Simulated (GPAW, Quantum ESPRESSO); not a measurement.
Consider MoP (P-6m2).

```
Mo P
1.0
     3.22300    0.00000    0.00000
    -1.61150    2.79120    0.00000
     0.00000    0.00000    3.19100
Mo P
1 1
Cartesian
  0.0000 0.0000 0.0000
  0.0000 1.8608 1.5955
```

Absorber: atom 1, with 6 P at 2.45 Å (trigonal prismatic, site symmetry -6m2). Method: GPAW, PBE, excited-electron core hole (neutral cell), 12-atom cell with 5.6 Å between holes, 7×7×5 k points, dipole transitions, Gaussian full width 1.78 eV up to 4 eV, rising linearly to 3.5 eV at 25 eV.

Q: Predict the near-edge structure at the Mo L₃ edge.

Main maxima up to 30 eV above the zero (height): 1.0 eV (3.34), 10.4 eV (0.81) and 21.4 eV (0.57). At an L edge the dipole rule selects empty d (and weakly s) states on the absorber, and the strong line at the onset measures the empty part of its d band. 

The Mo L₃ spectrum (energy from the lowest empty level; intensity scaled to a mean of 1 over the first 20 eV; polarised curves are means over the symmetry-equivalent atoms):

| E (eV) | isotropic | ε ⊥ c | ε ∥ c |
| --- | --- | --- | --- |
| -2.0 | 0.01 | 0.01 | 0.01 |
| -1.0 | 0.25 | 0.24 | 0.27 |
| 0.0 | 1.80 | 1.70 | 1.99 |
| 1.0 | 3.34 | 3.23 | 3.55 |
| 2.0 | 2.65 | 2.63 | 2.69 |
| 3.0 | 2.04 | 1.93 | 2.27 |
| 4.0 | 1.39 | 1.34 | 1.49 |
| 5.0 | 0.97 | 0.93 | 1.04 |
| 6.0 | 0.67 | 0.66 | 0.70 |
| 7.0 | 0.59 | 0.62 | 0.52 |
| 8.0 | 0.67 | 0.72 | 0.55 |
| 9.0 | 0.76 | 0.81 | 0.67 |
| 10.0 | 0.80 | 0.80 | 0.81 |
| 11.0 | 0.79 | 0.76 | 0.86 |
| 12.0 | 0.66 | 0.64 | 0.71 |
| 13.0 | 0.53 | 0.53 | 0.54 |
| 14.0 | 0.53 | 0.54 | 0.51 |
| 15.0 | 0.57 | 0.58 | 0.55 |
| 16.0 | 0.52 | 0.52 | 0.51 |
| 17.0 | 0.42 | 0.41 | 0.43 |
| 18.0 | 0.39 | 0.38 | 0.40 |
| 19.0 | 0.42 | 0.42 | 0.41 |
| 20.0 | 0.49 | 0.50 | 0.46 |
| 21.0 | 0.56 | 0.58 | 0.52 |
| 22.0 | 0.55 | 0.57 | 0.52 |
| 23.0 | 0.49 | 0.50 | 0.47 |
| 24.0 | 0.42 | 0.43 | 0.42 |
| 25.0 | 0.40 | 0.40 | 0.40 |
| 26.0 | 0.40 | 0.39 | 0.40 |
| 27.0 | 0.41 | 0.41 | 0.41 |
| 28.0 | 0.45 | 0.45 | 0.45 |
| 29.0 | 0.50 | 0.50 | 0.50 |
| 30.0 | 0.52 | 0.52 | 0.53 |
| 31.0 | 0.51 | 0.51 | 0.51 |
| 32.0 | 0.46 | 0.46 | 0.47 |

Only the L₃ part is meant: spin–orbit coupling of the core level isn't computed and the L₂ copy isn't added. The script folds with a Gaussian, whereas the core hole's own line is a Lorentzian, so the onset is too steep and the first peak too high. The holes are only 5.6 Å apart, so the shape is probably not converged with cell size; no larger cell was run here. Lifetime broadening is put in by hand, and intensities beyond about 20 eV depend on it and on the partial waves; weight that the partial waves miss at high energy is lost. The structure is a published determination, not relaxed.

Measured cost of the runs behind these results (GPAW, PBE, MoP, cutoff 500 eV), all on 4 MPI ranks of Arm Neoverse V2, shared host:

| run | atoms | k-mesh | spectrum's k-mesh | empty bands | core hole | wall time |
| --- | --- | --- | --- | --- | --- | --- |
| SCF | 2 | 9×9×8 | – | – | – | 9.2 s |
| core-level spectrum | 12 | 5×5×4 | 7×7×5 | 135 | XCH | 5.1 min |

[Banner, clock and machine lines of the logs are left out without a mark of their own.]

[Logs are printed without paths, hosts, clocks, repeated set-up lines and the standing remarks that a program may print on its own settings, such as how far it seeks lower states.]

[Hosts, paths, dates, database ids (printed as entryN), source tags and the programs' standing remarks are cut or masked in the printed files.]

[Lists of maxima count a maximum above −3 eV only where it reaches 4 % of the highest in the window and stands out from its surroundings by 2 % of it (1.5 % where it reaches 55 %); shoulders and weaker maxima are passed over, and of the rest the first, up to two pre-edge ones and the few strongest are named.]

[This study's Quantum ESPRESSO runs used version 7.5.]
